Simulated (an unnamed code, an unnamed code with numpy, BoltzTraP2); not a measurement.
# MnO2: deformation potentials from strained cells, part 2 of 2

Wanted: volume and shear deformation potentials of MnO2, with elastic constants from the same runs. The cell was relaxed beforehand at this level; its volume lies 5.7 % under that of the starting entry.

unnamed code; DFT LDA+U, scalar-relativistic, plane waves, PAW.

So far. Step 5 (Strained cell: uniform, -0.5 %): The pressure is 1.64 GPa.

**8. Strained cell: along z, +0.5 %**

A stretch along z gives the potentials and stresses for that axis.

The cell differs from the one that the last finished run ended in (a 2.836 → 2.850 Å, c 4.360 → 4.382 Å; other edges change by under 0.2 %).

Input file input.yaml:

```yaml
crystal:
  lattice:
    - [2.8498756713, 0.0, 0.0]
    - [-1.4249378357, 2.468064729, 0.0]
    - [0.0, 0.0, 4.381979843]
  atoms:
    - { symbol: Mn, position: [0.0, 0.0, 0.5], spin: 2.98 }
    - { symbol: O, position: [0.6666666667, 0.3333333333, 0.2856320059] }
    - { symbol: O, position: [0.3333333333, 0.6666666667, 0.7143679941] }
kpoints:
  mp_grid: { grid: [9, 9, 6] }
hamiltonian:
  xc: lda
  hubbard: { sites: [{ species: Mn, l: d, u_eff: 3.9 }] }
scf:
  occupations: { method: gaussian, width: 0.01 }
  n_extra_bands: 6
output:
  forces: true
  stress: true
  eigenvalues: true
  populations: true
  eigenstates:
    kpoints:
      - [-0.296150691, 0.296150691, -0.310992184]
      - [0.0, -0.296150691, -0.310992184]
      - [-0.296150691, 0.0, 0.310992184]
      - [0.406884323, 0.296557838, 0.0]
      - [-0.296557838, -0.296557838, 0.0]
      - [-0.296557838, -0.406884323, 0.0]
      - [-0.146259684, 0.107089684, -0.477861585]
      - [-0.03917, -0.107089684, -0.477861585]
      - [-0.146259684, 0.03917, 0.477861585]
      - [-0.03917, 0.146259684, 0.477861585]
      - [-0.107089684, -0.03917, 0.477861585]
      - [0.107089684, -0.146259684, 0.477861585]
  write_potential: true
  volumetric_format: npy
magnetization:
  spin_polarized: true
relax:
  adjacent_minimum: "off"
  f_tol: 0.002
  max_steps: 30
```

On the command line:

```console
$ dft run input.yaml --threads 2 --pin off --max-ram 5120MiB --backend cpu --events-out ev --progress --plain --runs-dir out
```

Numbers of over 12 decimals in the logs are rounded to 6 here.

What it wrote:

```text
[...]
Crystal: 3 atoms, lattice volume = 30.821 Å³
Basis set: ecut = 420 eV, 603 PW (Γ)
Bands: 20, of which v1, the nominal top of the filled ones, is band 14 counted from 1 (13 counted from 0)
Symmetry: 12 space group operations
[...]
k-points: 62 of 486
[...]
atoms:
    - { symbol: Mn, position: [0, 0, 0.500000] }
    - { symbol: O, position: [0.666667, 0.333333, 0.286643] }
    - { symbol: O, position: [0.333333, 0.666667, 0.713357] }
--- Löwdin populations: 3 sites ---
  site symbol       q [e]    m [muB]
     0     Mn     13.6102     3.1097
     1      O      6.6337    -0.0665
     2      O      6.6337    -0.0665
  spilling = 0.004532 (of n_electrons = 27.000000)
[key lines of the parts left out:]
SCF converged after 3 iterations
Magnetization: 3.0000 μB (15.0000 up, 12.0000 down)
Free energy (F): -4948.877350 eV
Fermi energy:    8.823471 eV
P = ⅓ Tr σ = -0.1032 GPa (-1.032 kbar)
```

Elapsed: 13 s, on 2 threads of Arm Neoverse V2, shared host; peak memory 0.37 GiB; 24 s of CPU time.

From the run's Fermi level; bands 1 to 27 are filled; both spin channels merged, filled and empty levels each in order. Levels at the listed points:

```tsv
k1	k2	k3	band 25 (eV)	band 26 (eV)	band 27 (eV)	band 28 (eV)	band 29 (eV)	band 30 (eV)
-0.2962	0.2962	-0.311	-1.825	-1.445	-1.063	0.8078	1.858	2.033
0	-0.2962	-0.311	-1.825	-1.445	-1.063	0.8078	1.858	2.033
-0.2962	0	0.311	-1.825	-1.445	-1.063	0.8078	1.858	2.033
0.4069	0.2966	0	-2.738	-2.214	-1.608	1.239	1.366	1.914
-0.2966	-0.2966	0	-2.738	-2.214	-1.608	1.239	1.366	1.914
-0.2966	-0.4069	0	-2.738	-2.214	-1.608	1.239	1.366	1.914
-0.1463	0.1071	-0.4779	-2.136	-1.638	-0.8696	1.704	1.814	1.849
-0.0392	-0.1071	-0.4779	-2.136	-1.638	-0.8696	1.704	1.814	1.849
-0.1463	0.0392	0.4779	-2.136	-1.638	-0.8696	1.704	1.814	1.849
-0.0392	0.1463	0.4779	-2.136	-1.638	-0.8696	1.704	1.814	1.849
-0.1071	-0.0392	0.4779	-2.136	-1.638	-0.8696	1.704	1.814	1.849
0.1071	-0.1463	0.4779	-2.136	-1.638	-0.8696	1.704	1.814	1.849
```

**9. Strained cell: along z, -0.5 %**

The opposite sign, so that central differences cancel the even orders.

The cell differs from the one that the last finished run ended in (c 4.382 → 4.338 Å).

input.yaml: that of step 8 with these lines changed.

```diff
@@ -4,3 +4,3 @@
     - [-1.4249378357, 2.468064729, 0.0]
-    - [0.0, 0.0, 4.381979843]
+    - [0.0, 0.0, 4.3383780535]
   atoms:
```

What it wrote:

```text
[...]
Crystal: 3 atoms, lattice volume = 30.515 Å³
Basis set: ecut = 420 eV, 591 PW (Γ)
Bands: 20, of which v1, the nominal top of the filled ones, is band 14 counted from 1 (13 counted from 0)
Symmetry: 12 space group operations
[...]
k-points: 62 of 486
[...]
atoms:
    - { symbol: Mn, position: [0, 0, 0.500000] }
    - { symbol: O, position: [0.666667, 0.333333, 0.284621] }
    - { symbol: O, position: [0.333333, 0.666667, 0.715379] }
--- Löwdin populations: 3 sites ---
  site symbol       q [e]    m [muB]
     0     Mn     13.6111     3.1097
     1      O      6.6334    -0.0665
     2      O      6.6334    -0.0665
  spilling = 0.004526 (of n_electrons = 27.000000)
[key lines of the parts left out:]
SCF converged after 3 iterations
Magnetization: 3.0000 μB (15.0000 up, 12.0000 down)
Free energy (F): -4948.877118 eV
Fermi energy:    8.993754 eV
P = ⅓ Tr σ = 0.1150 GPa (1.150 kbar)
```

Run time: 13 s. Hardware: 2 threads; peak memory 0.37 GiB.

From the run's Fermi level; bands 1 to 27 are filled; both spin channels merged, filled and empty levels each in order. Levels at the listed points:

```tsv
k1	k2	k3	band 25 (eV)	band 26 (eV)	band 27 (eV)	band 28 (eV)	band 29 (eV)	band 30 (eV)
-0.2962	0.2962	-0.311	-1.825	-1.435	-1.044	0.7959	1.857	2.023
0	-0.2962	-0.311	-1.825	-1.435	-1.044	0.7959	1.857	2.023
-0.2962	0	0.311	-1.825	-1.435	-1.044	0.7959	1.857	2.023
0.4069	0.2966	0	-2.741	-2.214	-1.6	1.225	1.352	1.904
-0.2966	-0.2966	0	-2.741	-2.214	-1.6	1.225	1.352	1.904
-0.2966	-0.4069	0	-2.741	-2.214	-1.6	1.225	1.352	1.904
-0.1463	0.1071	-0.4779	-2.147	-1.647	-0.8546	1.7	1.814	1.844
-0.0392	-0.1071	-0.4779	-2.147	-1.647	-0.8546	1.7	1.814	1.844
-0.1463	0.0392	0.4779	-2.147	-1.647	-0.8546	1.7	1.814	1.844
-0.0392	0.1463	0.4779	-2.147	-1.647	-0.8546	1.7	1.814	1.844
-0.1071	-0.0392	0.4779	-2.147	-1.647	-0.8546	1.7	1.814	1.844
0.1071	-0.1463	0.4779	-2.147	-1.647	-0.8546	1.7	1.814	1.844
```

**10. Deformation potentials**

Levels of different cells share no zero. Differences between bands need none; single edges are taken against the potential at the nuclei.

This step: DFT LDA+U, scalar-relativistic, plane waves, PAW (unnamed code with numpy post-processing).

Numbers from this step:

| Quantity | Value |
| --- | --- |
| modulus for uniform scaling (Voigt) | 105.4 GPa |
| conduction volume potential | -3.186 eV, from the electrostatic potential at the nuclei |
| valence volume potential | -1.86 eV, from the electrostatic potential at the nuclei |
| longitudinal constants | 362.7, 362.7, 35.2 GPa, along x, y and z of the run's Cartesian frame, ions relaxed |
| effective acoustic potentials | 3.97, 1.94 eV, electrons and holes, as the scattering model takes them: the volume part, with a shear part where a uniaxial potential or b and d were obtained; below cubic symmetry the r.m.s. over the strain directions that were run, each counted once |
| bulk modulus | 33.3 GPa |
| volume deformation potential of the gap | -1.326 eV, dE_gap/dlnV |
| pressure coefficient of the gap | -63.9 meV/GPa |

Central differences at +-0.005; hydro per unit volume strain; mean over a degenerate set; potential at the nuclei: smooth potential under a Gaussian of 0.2 Å, mean over atoms; neither reference gives absolute potentials. Deformation, by row:

```tsv
strain	band	point	kx (Å⁻¹)	ky (Å⁻¹)	kz (Å⁻¹)	dE/d(strain), from the electrostatic potential at the nuclei (eV)	the same from the deepest semicore band (eV)	lowest branch less the mean (eV)	highest branch less the mean (eV)
hydro	conduction	(0,0.3,0.31)	-0.653	0.377	-0.448	-3.186	-	-	-
hydro	conduction	Γ-K 0.89	-1.308	0	0	-2.457	-	-	-
hydro	valence	(0.04,0.11,0.48)	-0.322	0.086	-0.689	-1.86	-	-	-
xx	conduction	(0,0.3,0.31)	-0.653	0.377	-0.448	-6.633	-	-	-
xx	conduction	(0,0.3,0.31)	0	-0.754	-0.448	-2.184	-	-	-
xx	conduction	Γ-K 0.89	-1.308	0	0	-1.05	-	-	-
xx	conduction	Γ-K 0.89	-0.654	-1.132	0	-5.729	-	-	-
xx	valence	(0.04,0.11,0.48)	-0.322	0.086	-0.689	-2.576	-	-	-
xx	valence	(0.04,0.11,0.48)	-0.086	-0.322	-0.689	-1.034	-	-	-
xx	valence	(0.04,0.11,0.48)	-0.236	-0.236	0.689	-1.821	-	-	-
zz	conduction	(0,0.3,0.31)	-0.653	0.377	-0.448	0.73	-	-	-
zz	conduction	Γ-K 0.89	-1.308	0	0	0.948	-	-	-
zz	valence	(0.04,0.11,0.48)	-0.322	0.086	-0.689	-1.954	-	-	-
```

One per cent more volume, by uniform scaling, moves the gap of 1.66 eV by -13 meV.

**11. Results**

```yaml
modulus_for_uniform_scaling_voigt: 105.4 GPa
conduction_volume_potential: -3.186 eV, from the electrostatic potential at the nuclei
valence_volume_potential: -1.86 eV, from the electrostatic potential at the nuclei
longitudinal_constants: 362.7, 362.7, 35.2 GPa, along x, y and z of the run's Cartesian frame, ions relaxed
effective_acoustic_potentials: 3.97, 1.94 eV, electrons and holes, as the scattering model takes them: the volume part, with a shear part where a uniaxial potential or b and d were obtained; below cubic symmetry the r.m.s. over the strain directions that were run, each counted once
bulk_modulus: 33.3 GPa
volume_deformation_potential_of_the_gap: -1.326 eV, dE_gap/dlnV
pressure_coefficient_of_the_gap: -63.9 meV/GPa
```

In words: The gap changes by -1.33 eV per unit of uniform volume strain, and by -64 meV per GPa of hydrostatic pressure. Uniform shrinking of the cell opens the gap. Pressure strains the axes unevenly, the soft one most, so the pressure coefficient follows from the strain along each axis and is not the volume potential over the bulk modulus. Differences between bands need no reference. Shifts of a single edge depend on the reference, and the one used here is not absolute. The cell carries a net moment that comes from the starting order; the ground state may order otherwise, with other bands. Heavy hole masses rest on level differences of a few meV, which the changing plane-wave count disturbs at this cutoff; they can be off by a quarter. Below cubic symmetry pressure strains the axes unequally, so the pressure coefficient is built from the potentials along the axes and differs from −a/B. With a net moment the two band edges can belong to opposite spins, so this gap need not be an optical one.

[Launcher and loader lines and one remark on files are left out of these logs.]

[Logs are printed without paths, hosts, clocks, repeated set-up lines and the standing remarks that a program may print on its own settings, such as how far it seeks lower states.]

[Hosts, paths, dates, database ids (printed as entryN), source tags and the programs' standing remarks are cut or masked in the printed files.]
